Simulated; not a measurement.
All by the program, LDA, independent particles, without spin-orbit coupling, without spin polarisation; meshes and broadenings differ.

Problem. Order these by Drude plasma energy along the first axis, lowest first.
A. W (Im-3m), 15.8 Å³ an atom
B. SiMo3 (Pm-3n), 14.6 Å³ an atom
C. ZrC (Fm-3m), 13.2 Å³ an atom
D. W2C (P-3m1), 12.7 Å³ an atom

Solution. C (3.21 eV), B (5.70 eV), D (6.36 eV), A (7.89 eV).

For reference: W2C, a metal, with a Drude term, main peak of the conductivity above 1 eV at 4.37 eV; W, a metal, with a Drude term, main peak of the conductivity above 1 eV at 5.12 eV; ZrC, a metal, with a Drude term, main peak of the conductivity above 1 eV at 7.60 eV; SiMo3, a metal, with a Drude term, main peak of the conductivity above 1 eV at 3.96 eV.

Wall times in the study that this comes from, which may hold more runs than are used here (cutoff 420 eV), on shared hosts:

| run | level | formula | atoms | k-mesh | dense mesh | hardware | wall time |
| --- | --- | --- | --- | --- | --- | --- | --- |
| SCF and bands | PBE | W2C | 3 | 8×8×5 | – | 4 threads of Intel Xeon Platinum 8488C (Sapphire Rapids) | 2 s |
| SCF and optical response | LDA | W2C | 3 | 11×11×6 | 15×15×7 | 4 threads of Intel Xeon Platinum 8488C (Sapphire Rapids) | 58 s |
| SCF and bands | PBE | W | 1 | 10×10×10 | – | 4 threads of AMD EPYC 9R45 (Zen 5) | 0.93 s |
| SCF and optical response | LDA | W | 1 | 13×13×13 | 16×16×16 | 4 threads of AMD EPYC 9R45 (Zen 5) | 4.1 s |
| SCF and bands | PBE | ZrC | 2 | 8×8×8 | – | 4 threads of Arm Neoverse V1 | 3.6 s |
| SCF and optical response | LDA | ZrC | 2 | 11×11×11 | 12×12×12 | 4 threads of Arm Neoverse V1 | 7.7 s |
| SCF and bands | PBE | SiMo3 | 8 | 5×5×5 | – | 4 threads of Arm Neoverse V2 | 3.2 s |
| SCF and optical response | LDA | SiMo3 | 8 | 5×5×5 | 6×6×6 | 4 threads of Arm Neoverse V2 | 68 s |
